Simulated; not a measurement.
## La_Li (0) in a 54-atom cell of LiF (Fm-3m)

Wanted: the geometry of La_Li at charge 0 in LiF (Fm-3m), and the states that it brings. We take a cell of 54 host atoms with 1 Li taken out and 1 La put in.

Program: an electronic-structure code. Level of theory: plane-wave PAW DFT, PBEsol; relaxation and single points of a defect supercell. Results are calculated unless marked as measured.

## Step 1: The structure

The cell holds 54 atoms: 26 Li, 27 F and 1 La. Its edges and angles: a = 8.499 Å, b = 8.499 Å, c = 8.499 Å, α = 60.0°, β = 60.0°, γ = 60.0°. It derives from LiF (space group Fm-3m). Nearest the centre at fractional (0.667, 0.667, 0.333): La51 at 0.00 Å, F28 at 2.00 Å, F34 at 2.00 Å, F32 at 2.00 Å, F44 at 2.00 Å, F46 at 2.00 Å, F50 at 2.00 Å, Li13 at 2.83 Å.

Coordinates:

```xyz
54
Lattice="0.0000 6.0099 6.0099 6.0099 0.0000 6.0099 6.0099 6.0099 0.0000" Properties=species:S:1:pos:R:3 pbc="T T T"
Li    0.0000    0.0000    0.0000
F     2.0033    2.0033    2.0033
Li    2.0033    2.0033    0.0000
F     4.0066    4.0066    2.0033
Li    4.0066    4.0066    0.0000
F     6.0099    6.0099    2.0033
Li    2.0033    0.0000    2.0033
F     4.0066    2.0033    4.0066
Li    4.0066    2.0033    2.0033
F     6.0099    4.0066    4.0066
Li    6.0099    4.0066    2.0033
F     8.0132    6.0099    4.0066
Li    4.0066    0.0000    4.0066
F     6.0099    2.0033    6.0099
Li    6.0099    2.0033    4.0066
F     8.0132    4.0066    6.0099
Li    8.0132    4.0066    4.0066
F    10.0165    6.0099    6.0099
Li    0.0000    2.0033    2.0033
F     2.0033    4.0066    4.0066
Li    2.0033    4.0066    2.0033
F     4.0066    6.0099    4.0066
Li    4.0066    6.0099    2.0033
F     6.0099    8.0132    4.0066
Li    2.0033    2.0033    4.0066
F     4.0066    4.0066    6.0099
Li    4.0066    4.0066    4.0066
F     6.0099    6.0099    6.0099
Li    6.0099    6.0099    4.0066
F     8.0132    8.0132    6.0099
Li    4.0066    2.0033    6.0099
F     6.0099    4.0066    8.0132
Li    6.0099    4.0066    6.0099
F     8.0132    6.0099    8.0132
Li    8.0132    6.0099    6.0099
F    10.0165    8.0132    8.0132
Li    0.0000    4.0066    4.0066
F     2.0033    6.0099    6.0099
Li    2.0033    6.0099    4.0066
F     4.0066    8.0132    6.0099
Li    4.0066    8.0132    4.0066
F     6.0099   10.0165    6.0099
Li    2.0033    4.0066    6.0099
F     4.0066    6.0099    8.0132
Li    4.0066    6.0099    6.0099
F     6.0099    8.0132    8.0132
Li    6.0099    8.0132    6.0099
F     8.0132   10.0165    8.0132
Li    4.0066    4.0066    8.0132
F     6.0099    6.0099   10.0165
La    6.0099    6.0099    8.0132
F     8.0132    8.0132   10.0165
Li    8.0132    8.0132    8.0132
F    10.0165   10.0165   10.0165
```

The host's dielectric constants go in as inputs: 2.09 for the electrons alone, 9.46 with the ions, from a response run on this crystal (DFPT, PBEsol) at that run's own cell.

The cell's shortest repeat is 8.5 Å.

Spin is on, and the cell's moment is fixed at 2 μB.

## Step 2: Relaxation, PBEsol

Random displacements of about 0.05 Å break the site symmetry at the start, so that the relaxation can reach a distorted minimum if there is one. Forces are taken at one point at (¼, ¼, ¼). The moment is locked at 2 μB to get this spin state; other moments, where tried, are runs of their own.

q0_M2.relax/input.yaml

```yaml
crystal:
  lattice:
    - [0.0, 2.00329385, 2.00329385]
    - [2.00329385, 0.0, 2.00329385]
    - [2.00329385, 2.00329385, 0.0]
  atoms:
    - { symbol: Li, position: [0.0, 0.0, 0.0] }
    - { symbol: F, position: [0.5, 0.5, 0.5] }
  supercell: [3, 3, 3]
  defects: [{ substitution: { at: 50, symbol: La } }]
basis:
  ecutwfc: 420
  xc_grid: 2
hamiltonian:
  xc: pbesol
  pseudopotentials: { kind: paw, paw: { folder: soft_1 }, xc_functional: pbe }
kpoints:
  mp_grid: { grid: [1, 1, 1], shift: [0.25, 0.25, 0.25] }
magnetization:
  spin_polarized: true
  initial_magnetization: 2
  spin_locking: { lock_magnetization: hard }
scf:
  occupations: { method: fixed }
  max_iter: 80
output:
  forces: true
  charged_corrections: { epsilon: 2.09, static_epsilon: 9.46 }
relax:
  f_tol: 0.02
  max_steps: 80
  random_displacement: { amplitude: 0.05, seed: 2960 }
checkpoint:
  write: "../q0_M2.relax.run"
  compress: false
  write_wavefunctions: true
  write_every: 100000
```

Started as:

```console
dft run input.yaml --threads 4 --pin off --max-ram 7536MiB --backend cpu --events-out ev --progress --plain --runs-dir out
```

Numbers of over 12 decimals in the logs are rounded to 6 here.

The program printed:

```text
[... repeated set-up lines and file paths are left out, and long positions are rounded to six places ...]
Engine: dft, aarch64-unknown-linux-gnu
Pseudopotentials: kind: paw
Pseudopotential: Li, paw, valence charge 3, recommended cutoff 420 eV (normal), soft_1/Li.paw
Pseudopotential: F, paw, valence charge 7, recommended cutoff 420 eV (normal), soft_1/F.paw
Pseudopotential: La, paw, valence charge 11, recommended cutoff 420 eV (normal), soft_1/La.paw
Functional definition: PBEsol
  exchange = pbesol_x
  correlation = pbesol_c
Crystal: 54 atoms, lattice volume = 434.138 Å³
Basis set: ecut = 420 eV, 8441 PW (Γ), exchange–correlation on 120×120×120 points (8 copies of the dense FFT grid, shifted against one another)
Bands: 194, of which v1, the nominal top of the filled ones, is band 139 counted from 1 (138 counted from 0)
Symmetry: 1 space group operations
k-points: 1
Non-local potential: Li, projectors of the file, l = 0: 3, l = 1: 2, l = 2: 1
Non-local potential: F, projectors of the file, l = 0: 2, l = 1: 2, l = 2: 1
Non-local potential: La, projectors of the file, l = 0: 3, l = 1: 2, l = 2: 2, l = 3: 3
PAW form: soft (Blöchl's): semilocal exchange-correlation on the pseudo side does not see the compensation charge
PAW frozen core: F, regenerated for the run's functional, and the local potential with it (the file was generated under x = pbe(κ = 0.804, μ = 0.219515), c = pbe(β = 0.066725))
PAW frozen core: La, regenerated for the run's functional, and the local potential with it (the file was generated under x = pbe(κ = 0.804, μ = 0.219515), c = pbe(β = 0.066725))
PAW one-centre angular grid: Li, 110 points (default); XC on 64 Gauss nodes
PAW one-centre angular grid: F, 110 points (default); XC on 64 Gauss nodes
PAW one-centre angular grid: La, 590 points (default); XC on 64 Gauss nodes
Initial density: superposition of atomic densities (chi_scale 0.1, normalization cell, long waves kept (reshape's long-wave potential 0.20 eV rms))
Starting moments: Σ|m| = 2 μB on 54 of 54 sites
Initial wavefunctions: pseudopotential atomic-orbital guess
Functional: x = pbesol(κ = 0.804, μ = 0.123457), c = pbesol(β = 0.046)
SCF iter   1: F=—  HF=-33143.895069 eV  |F-HF|=—  |Δ(HF+E_count)|=         —  Δρ=1.73e-1 (↑1.70e-1 ↓1.73e-1)  dr2=8.99e2  dr2_m=6.02e-1  M=2.000 μB ∫|m|=2.031 μB  β_m=0.30  ethr=3.10e-3  ⟨swp⟩=4.0  Hψ=1184  notcnv=0  defer=98
preconditioner: auto → Resta (q_TF=auto, 2.533 Å⁻¹)  ε∞=3.3  [insulator: Δε(μ)=0.053 eV  Ē_g=17.448 eV  n_scr=112 (ndim 8)  ℏωp=26.7 eV  f_vac=0.000  ε∞_Penn≈3.3]
spin=Collinear: Resta preconditioning applied to the charge; magnetization (m = ρ↑ − ρ↓) channel mixes plain (no charge-response kernel on spin).
SCF iter   2: F=—  HF=-33141.147603 eV  |F-HF|=—  |Δ(HF+E_count)|=    2.75e0  Δρ=5.85e-2 (↑5.53e-2 ↓5.85e-2)  dr2=5.67e1  dr2_m=9.44e-2  M=2.000 μB ∫|m|=2.003 μB  β_m=0.27  ethr=3.10e-3  ⟨swp⟩=4.0  Hψ=854  notcnv=0  defer=99
SCF iter   3: F=—  HF=-33130.015912 eV  |F-HF|=—  |Δ(HF+E_count)|=    1.11e1  Δρ=4.17e-2 (↑3.92e-2 ↓4.17e-2)  dr2=2.89e1  dr2_m=6.51e-2  M=2.000 μB ∫|m|=2.006 μB  β_m=0.63  ethr=3.10e-3  ⟨swp⟩=2.5  Hψ=646  notcnv=0  defer=99
SCF iter   4: F=—  HF=-33119.371758 eV  |F-HF|=—  |Δ(HF+E_count)|=    1.06e1  Δρ=1.17e-2 (↑1.17e-2 ↓1.14e-2)  dr2=1.47e0  dr2_m=8.42e-2  M=2.000 μB ∫|m|=2.050 μB  β_m=0.67  ethr=3.10e-3  ⟨swp⟩=4.0  Hψ=911  notcnv=0  defer=102
SCF iter   5: F=—  HF=-33124.275534 eV  |F-HF|=—  |Δ(HF+E_count)|=    4.90e0  Δρ=7.15e-2 (↑7.15e-2 ↓1.08e-2)  dr2=3.99e1  dr2_m=3.82e0  M=2.000 μB ∫|m|=2.288 μB  β_m=0.63  ethr=5.29e-4  ⟨swp⟩=4.5  Hψ=831  notcnv=0  defer=104  recentre
SCF iter   6: F=—  HF=-33120.804083 eV  |F-HF|=—  |Δ(HF+E_count)|=    3.47e0  Δρ=5.58e-2 (↑5.58e-2 ↓9.24e-3)  dr2=2.60e1  dr2_m=2.27e0  M=2.000 μB ∫|m|=2.241 μB  β_m=0.81  ethr=5.29e-4  ⟨swp⟩=4.0  Hψ=608  notcnv=0  defer=102
SCF iter   7: F=—  HF=-33119.544619 eV  |F-HF|=—  |Δ(HF+E_count)|=    1.26e0  Δρ=1.46e-2 (↑1.46e-2 ↓1.25e-2)  dr2=1.53e0  dr2_m=3.11e-1  M=2.000 μB ∫|m|=2.057 μB  β_m=0.65  ethr=5.29e-4  ⟨swp⟩=4.0  Hψ=795  notcnv=0  defer=105
SCF iter   8: F=—  HF=-33119.334183 eV  |F-HF|=—  |Δ(HF+E_count)|=   2.10e-1  Δρ=1.83e-2 (↑1.83e-2 ↓7.24e-3)  dr2=7.01e-1  dr2_m=5.98e-1  M=2.000 μB ∫|m|=2.031 μB  β_m=0.59  ethr=5.29e-4  ⟨swp⟩=3.5  Hψ=948  notcnv=0  defer=103
SCF iter   9: F=—  HF=-33119.336067 eV  |F-HF|=—  |Δ(HF+E_count)|=   1.88e-3  Δρ=1.55e-2 (↑1.55e-2 ↓5.20e-3)  dr2=6.30e-1  dr2_m=4.04e-1  M=2.000 μB ∫|m|=2.032 μB  β_m=0.60  ethr=2.52e-4  ⟨swp⟩=3.0  Hψ=492  notcnv=0  defer=106
SCF iter  10: F=—  HF=-33119.377687 eV  |F-HF|=—  |Δ(HF+E_count)|=   4.16e-2  Δρ=1.09e-2 (↑1.09e-2 ↓1.06e-3)  dr2=6.57e-1  dr2_m=1.25e-1  M=2.000 μB ∫|m|=2.032 μB  β_m=0.78  ethr=2.27e-4  ⟨swp⟩=3.0  Hψ=534  notcnv=0  defer=102
SCF iter  11: F=—  HF=-33119.219027 eV  |F-HF|=—  |Δ(HF+E_count)|=   1.59e-1  Δρ=5.61e-3 (↑5.61e-3 ↓3.77e-4)  dr2=1.48e-1  dr2_m=2.92e-2  M=2.000 μB ∫|m|=2.040 μB  β_m=0.85  ethr=2.27e-4  ⟨swp⟩=3.5  Hψ=589  notcnv=0  defer=105
SCF iter  12: F=—  HF=-33119.195760 eV  |F-HF|=—  |Δ(HF+E_count)|=   2.33e-2  Δρ=4.04e-3 (↑4.04e-3 ↓4.55e-4)  dr2=6.05e-2  dr2_m=1.51e-2  M=2.000 μB ∫|m|=2.043 μB  β_m=0.54  ethr=5.32e-5  ⟨swp⟩=3.5  Hψ=501  notcnv=0  defer=106
SCF iter  13: F=—  HF=-33119.208881 eV  |F-HF|=—  |Δ(HF+E_count)|=   1.31e-2  Δρ=5.30e-3 (↑5.30e-3 ↓5.61e-4)  dr2=1.59e-1  dr2_m=2.40e-2  M=2.000 μB ∫|m|=2.059 μB  β_m=0.66  ethr=2.17e-5  ⟨swp⟩=5.0  Hψ=542  notcnv=0  defer=106
SCF iter  14: F=—  HF=-33119.190606 eV  |F-HF|=—  |Δ(HF+E_count)|=   1.83e-2  Δρ=3.10e-3 (↑3.10e-3 ↓2.66e-4)  dr2=5.76e-2  dr2_m=8.68e-3  M=2.000 μB ∫|m|=2.057 μB  β_m=0.74  ethr=2.17e-5  ⟨swp⟩=2.5  Hψ=521  notcnv=0  defer=106
SCF iter  15: F=—  HF=-33119.180841 eV  |F-HF|=—  |Δ(HF+E_count)|=   9.77e-3  Δρ=8.38e-4 (↑8.38e-4 ↓1.38e-4)  dr2=2.38e-3  dr2_m=7.08e-4  M=2.000 μB ∫|m|=2.050 μB  β_m=0.87  ethr=2.07e-5  ⟨swp⟩=3.5  Hψ=532  notcnv=0  defer=106
SCF iter  16: F=—  HF=-33119.181625 eV  |F-HF|=—  |Δ(HF+E_count)|=   7.84e-4  Δρ=3.84e-4 (↑3.84e-4 ↓1.92e-4)  dr2=9.55e-4  dr2_m=9.53e-5  M=2.000 μB ∫|m|=2.051 μB  β_m=0.86  ethr=8.54e-7  ⟨swp⟩=2.0  Hψ=617  notcnv=0  defer=106
SCF iter  17: F=—  HF=-33119.181434 eV  |F-HF|=—  |Δ(HF+E_count)|=   1.91e-4  Δρ=1.42e-4 (↑1.42e-4 ↓4.41e-5)  dr2=9.38e-5  dr2_m=1.85e-5  M=2.000 μB ∫|m|=2.051 μB  β_m=0.76  ethr=3.43e-7  ⟨swp⟩=3.0  Hψ=520  notcnv=0  defer=106
SCF iter  18: F=—  HF=-33119.181421 eV  |F-HF|=—  |Δ(HF+E_count)|=   1.30e-5  Δρ=8.08e-5 (↑8.08e-5 ↓1.16e-5)  dr2=2.85e-5  dr2_m=6.18e-6  M=2.000 μB ∫|m|=2.051 μB  β_m=0.84  ethr=3.37e-8  ⟨swp⟩=2.0  Hψ=515  notcnv=0  defer=106
[...]
relax step   3: F+E_penalty+E_count = -33126.94086221 eV  Δ(F+E_penalty+E_count) = -1.768e0 eV  max|allowed force component| = 1.411e0 eV/Å  Δτ_max = 0.2000 Å  (8 SCF iters, dr2 threshold 1.00e-4 eV, accepted)
relax step   4: F+E_penalty+E_count = -33127.28573720 eV  Δ(F+E_penalty+E_count) = -3.449e-1 eV  max|allowed force component| = 4.326e-1 eV/Å  Δτ_max = 0.1249 Å  (7 SCF iters, dr2 threshold 1.00e-4 eV, accepted)
relax step   5: F+E_penalty+E_count = -33127.24193997 eV  Δ(F+E_penalty+E_count) = +4.380e-2 eV  max|allowed force component| = 6.009e-1 eV/Å  Δτ_max = 0.1910 Å  (10 SCF iters, dr2 threshold 1.76e-5 eV, rejected (line search))
relax step   6: F+E_penalty+E_count = -33127.40201793 eV  Δ(F+E_penalty+E_count) = -1.163e-1 eV  max|allowed force component| = 1.757e-1 eV/Å  Δτ_max = 0.0955 Å  (10 SCF iters, accepted)
relax step   7: F+E_penalty+E_count = -33127.35200645 eV  Δ(F+E_penalty+E_count) = +5.001e-2 eV  max|allowed force component| = 2.245e-1 eV/Å  Δτ_max = 0.1000 Å  (8 SCF iters, dr2 threshold 2.90e-6 eV, rejected (line search))
relax step   8: F+E_penalty+E_count = -33127.42428244 eV  Δ(F+E_penalty+E_count) = -2.226e-2 eV  max|allowed force component| = 3.364e-2 eV/Å  Δτ_max = 0.0410 Å  (9 SCF iters, accepted)
SCF iter   1: F=—  HF=-33127.424729 eV  |F-HF|=—  |Δ(HF+E_count)|=         —  Δρ=5.32e-4 (↑5.32e-4 ↓4.56e-4)  dr2=2.12e-3  dr2_m=1.61e-4  M=2.000 μB ∫|m|=2.034 μB  β_m=0.30  ethr=4.61e-6  ⟨swp⟩=5.0  Hψ=725  notcnv=0  defer=106
SCF iter   2: F=—  HF=-33127.424767 eV  |F-HF|=—  |Δ(HF+E_count)|=   3.81e-5  Δρ=3.61e-4 (↑3.61e-4 ↓3.22e-4)  dr2=8.82e-4  dr2_m=7.22e-5  M=2.000 μB ∫|m|=2.034 μB  β_m=0.56  ethr=7.63e-7  ⟨swp⟩=2.0  Hψ=406  notcnv=0  defer=95
SCF iter   3: F=—  HF=-33127.424891 eV  |F-HF|=—  |Δ(HF+E_count)|=   1.24e-4  Δρ=8.35e-5 (↑8.35e-5 ↓6.46e-5)  dr2=6.51e-5  dr2_m=4.69e-6  M=2.000 μB ∫|m|=2.034 μB  β_m=0.70  ethr=3.17e-7  ⟨swp⟩=2.0  Hψ=527  notcnv=0  defer=98
SCF iter   4: F=—  HF=-33127.425490 eV  |F-HF|=—  |Δ(HF+E_count)|=   6.00e-4  Δρ=2.89e-5 (↑2.89e-5 ↓2.73e-5)  dr2=8.22e-6  dr2_m=1.09e-7  M=2.000 μB ∫|m|=2.034 μB  β_m=0.67  ethr=2.34e-8  ⟨swp⟩=2.0  Hψ=523  notcnv=0  defer=91
SCF iter   5: F=—  HF=-33127.425489 eV  |F-HF|=—  |Δ(HF+E_count)|=   9.79e-7  Δρ=9.70e-6 (↑9.00e-6 ↓9.70e-6)  dr2=8.99e-7  dr2_m=3.91e-8  M=2.000 μB ∫|m|=2.034 μB  β_m=0.78  ethr=2.96e-9  ⟨swp⟩=2.0  Hψ=519  notcnv=0  defer=91
iter 6 did not close the SCF: its close was put off for a magnetic moment that had not settled (scf_convergence_deferred on its scf_iter line)
SCF iter   6: F=-33127.425490 eV  HF=-33127.425490 eV  |F-HF|=1.41e-8  |Δ(HF+E_count)|=   3.28e-7  Δρ=3.56e-6 (↑3.56e-6 ↓2.12e-6)  dr2=7.38e-8  dr2_m=1.24e-8  M=2.000 μB ∫|m|=2.034 μB  β_m=0.86  ethr=3.60e-11  ⟨swp⟩=3.0  Hψ=1253  notcnv=0
iter 7 did not close the SCF: its close was put off for a magnetic moment that had not settled (scf_convergence_deferred on its scf_iter line)
SCF iter   7: F=-33127.425490 eV  HF=-33127.425490 eV  |F-HF|=5.42e-9  |Δ(HF+E_count)|=   4.49e-8  Δρ=1.76e-6 (↑1.76e-6 ↓1.08e-6)  dr2=1.96e-8  dr2_m=2.12e-9  M=2.000 μB ∫|m|=2.034 μB  β_m=0.93  ethr=2.65e-11  ⟨swp⟩=1.0  Hψ=919  notcnv=0
SCF iter   8: F=-33127.425490 eV  HF=-33127.425490 eV  |F-HF|=7.38e-9  |Δ(HF+E_count)|=   4.00e-9  Δρ=1.00e-6 (↑1.00e-6 ↓9.45e-7)  dr2=9.32e-9  dr2_m=1.07e-10  M=2.000 μB ∫|m|=2.034 μB  ethr=7.04e-12  ⟨swp⟩=1.0  Hψ=919  notcnv=0
SCF 9 converged in 8 iterations: F = -33127.425490 eV  dr2 = 9.32e-9
relax step   9: F+E_penalty+E_count = -33127.42548963 eV  Δ(F+E_penalty+E_count) = -1.207e-3 eV  max|allowed force component| = 1.375e-2 eV/Å  Δτ_max = 0.0132 Å  (8 SCF iters, accepted)
NSCF: frozen V_eff on 1 k-points
the band table was solved once a step of the walk had ended and its energy, with any forces and stress, was formed, with the checks that follow a solve (1839 applications of the Hamiltonian). They found nothing against the state; [...]
SCF converged after 8 iterations
Stability checked in part: among states of this total moment the steps that led to this state did not find it unstable. No probe was made; neither looks for a lower state of another moment (fixed_total_moment; see scf.lower_state_search)
Magnetization: 2.0000 μB (140.0000 up, 138.0000 down)
Absolute magnetization: 2.0315 μB (∫|ρ↑−ρ↓|, with the PAW one-centre terms)
Spin contamination: 0.0032 ħ² per cell (⟨S²⟩ above its minimum at these occupations)
Per-site moments (μB) at R_I (Å): [(-4.650497362008154e-6, 0.728163), (4.173656668978114e-5, 0.794242), (0.000460685, 0.814778), [... 51 left out ...]
Free energy (F): -33127.425490 eV
Harris-Foulkes:  -33127.425490 eV  (|F-HF|=7.38e-9)
Internal energy: -33127.425490 eV  (E = F + TS)
E sigma→0 (E₀):  -33127.425490 eV
Fermi energy:    9.781330 (↑ 9.781330, ↓ 2.216875) eV
--- Per-component energies (eV) ---
  E_band       = -2902.493295
  E_kinetic    = 6027.703900
  E_local      = -17383.387844  (includes V_loc(G=0)·N_el)
  E_nonlocal   = 1951.801117
  E_hartree    = 6057.654063
  E_xc         = -2460.454197
  E_vxc        = -3140.539699  (∫ρ·V_xc dr)
  E_paw        = -11272.976319  (= ΣΔE_a)
  E_vpaw       = -2473.401374  (= ΣTr[D̂ρ^β])
  E_aug_tail   = 0.026045  (compensation charges beyond the density's cutoff)
  E_ewald      = -16049.107243
  E_core_change = 1.314988  (= ΣΔE_core)
  E_smearing   = -0.000000  (= −TS)
  E_closure    = -0.000000  (closes the sum)
  Σ components = -33127.425490   (vs F -33127.425490, Δ=0.00e0)
--- Forces (eV/Å), atoms counted from 1 ---
  atom   1  Li    -0.00070152     0.00147634    -0.00490557
  atom   2  F      0.00014567    -0.00365014     0.00199940
  [... 25 atoms left out ...]
  atom  28  F     -0.00519553     0.00399121    -0.01051821
  [... 3 atoms left out ...]
  atom  32  F      0.00535941     0.00630741     0.00817113
  [... 1 atom left out ...]
  atom  34  F      0.00334676    -0.00726344     0.00866680
  atom  35  Li     0.00056186    -0.00853573     0.00032509
  [... 8 atoms left out ...]
  atom  44  F     -0.00994502     0.01079923    -0.00393815
  [... 1 atom left out ...]
  atom  46  F     -0.00793142     0.00458373     0.00526584
  atom  47  Li    -0.00859961     0.00037168    -0.00085786
  [... 2 atoms left out ...]
  atom  50  F     -0.00386365     0.00401497     0.01249533
  atom  51  La    -0.00308114     0.00604721     0.00726753
  [... 1 atom left out ...]
  atom  53  Li    -0.00400923    -0.00227574     0.01014858
  [... 1 atom left out ...]
  max |Σ_I F_I| component: 2.89e-5 eV/Å
--- Band table (eV) ---
  k-point 0 ↑: bands = ["-38.3198", "-38.3087", "-38.3011", "-38.2896", [... 186 left out ...] "18.4906", "18.5616", "18.6534", "18.8828"]
  k-point 0 ↓: bands = ["-38.3067", "-38.2959", "-38.2869", "-38.2765", [... 186 left out ...] "18.5304", "18.6178", "18.9863", "19.0172"]
--- Relaxed structure (9 steps of the walk, 7 accepted, 0 SCFs on fresh bases) ---
  F+E_penalty+E_count = -33127.42548963 eV   max|allowed force component| = 1.375e-2 eV/Å
  atoms:
    - { symbol: Li, position: [0.006726, 0.005892, -0.006125] }
    - { symbol: F, position: [0.168060, 0.166443, 0.165055] }
    [... 25 atoms left out ...]
    - { symbol: F, position: [0.494004, 0.452031, 0.509269] }
    [... 3 atoms left out ...]
    - { symbol: F, position: [0.472607, 0.860339, 0.138789] }
    [... 1 atom left out ...]
    - { symbol: F, position: [0.491627, 0.879532, 0.507418] }
    - { symbol: Li, position: [0.323117, 0.665031, 0.678465] }
    [... 8 atoms left out ...]
    - { symbol: F, position: [0.843199, 0.452465, 0.158734] }
    [... 1 atom left out ...]
    - { symbol: F, position: [0.860843, 0.469240, 0.529528] }
    - { symbol: Li, position: [0.665080, 0.321716, 0.681914] }
    [... 2 atoms left out ...]
    - { symbol: F, position: [0.839782, 0.881737, 0.157025] }
    - { symbol: La, position: [0.668017, 0.666176, 0.332940] }
    [... 1 atom left out ...]
    - { symbol: Li, position: [0.664757, 0.662875, 0.682309] }
    [... 1 atom left out ...]
```

It took 1.8 min on 4 threads of Arm Neoverse V1, shared host; peak memory 1.3 GiB.

Relaxation path:

| step | energy less that of the first step (eV) | largest force component (eV/Å) |
| --- | --- | --- |
| 1 | 0.0000 | 7.9775 |
| 2 | -5.9914 | 3.7662 |
| 3 | -7.7594 | 1.4105 |
| 4 | -8.1043 | 0.4326 |
| 5 | -8.0605 | 0.6009 |
| 6 | -8.2206 | 0.1757 |
| 7 | -8.1706 | 0.2245 |
| 8 | -8.2429 | 0.0336 |
| 9 | -8.2441 | 0.0137 |

Relaxation steps 5, 7 were tried and not accepted.

The atoms that moved most (Å, from the sites as typed, ahead of the random displacement, the mean shift of all atoms taken out):

| atom | dx | dy | dz | length |
| --- | --- | --- | --- | --- |
| F50 | 0.242 | -0.025 | 0.329 | 0.409 |
| F34 | 0.331 | -0.011 | 0.227 | 0.401 |
| F44 | -0.325 | 0.006 | -0.227 | 0.396 |
| F28 | -0.224 | 0.014 | -0.325 | 0.395 |
| F46 | 0.001 | 0.337 | -0.020 | 0.338 |
| F32 | 0.003 | -0.338 | -0.003 | 0.338 |
| Li39 | 0.120 | -0.004 | 0.114 | 0.165 |
| Li45 | -0.111 | 0.006 | -0.112 | 0.158 |

The largest force component ends at 0.0137 eV/Å, within the tolerance of 0.02 eV/Å. The energy fell by 8.24 eV, counted from the randomly displaced start.

Neighbours of La51 at the end:

| atom | distance (Å) |
| --- | --- |
| F50 | 2.340 |
| F46 | 2.340 |
| F32 | 2.341 |
| F34 | 2.341 |
| F44 | 2.343 |
| F28 | 2.344 |
| Li13 | 2.934 |
| Li35 | 2.934 |
| Li37 | 2.938 |
| Li15 | 2.938 |
| Li53 | 2.942 |
| Li49 | 2.943 |
| Li21 | 2.946 |
| Li9 | 2.946 |
| Li33 | 2.947 |
| Li47 | 2.947 |

[end of part 1 of 2]

[Logs are printed without paths, hosts, clocks, repeated set-up lines and the standing remarks that a program may print on its own settings, such as how far it seeks lower states.]

[Hosts, paths, dates, database ids (printed as entryN), source tags and the programs' standing remarks are cut or masked in the printed files.]

[A defect's name tells the site on which it was built; relaxed atoms can leave that site.]

[For some hosts the program warned that the k-mesh of the response run may be too coarse for force constants and the static dielectric constant; such warnings are not shown here.]
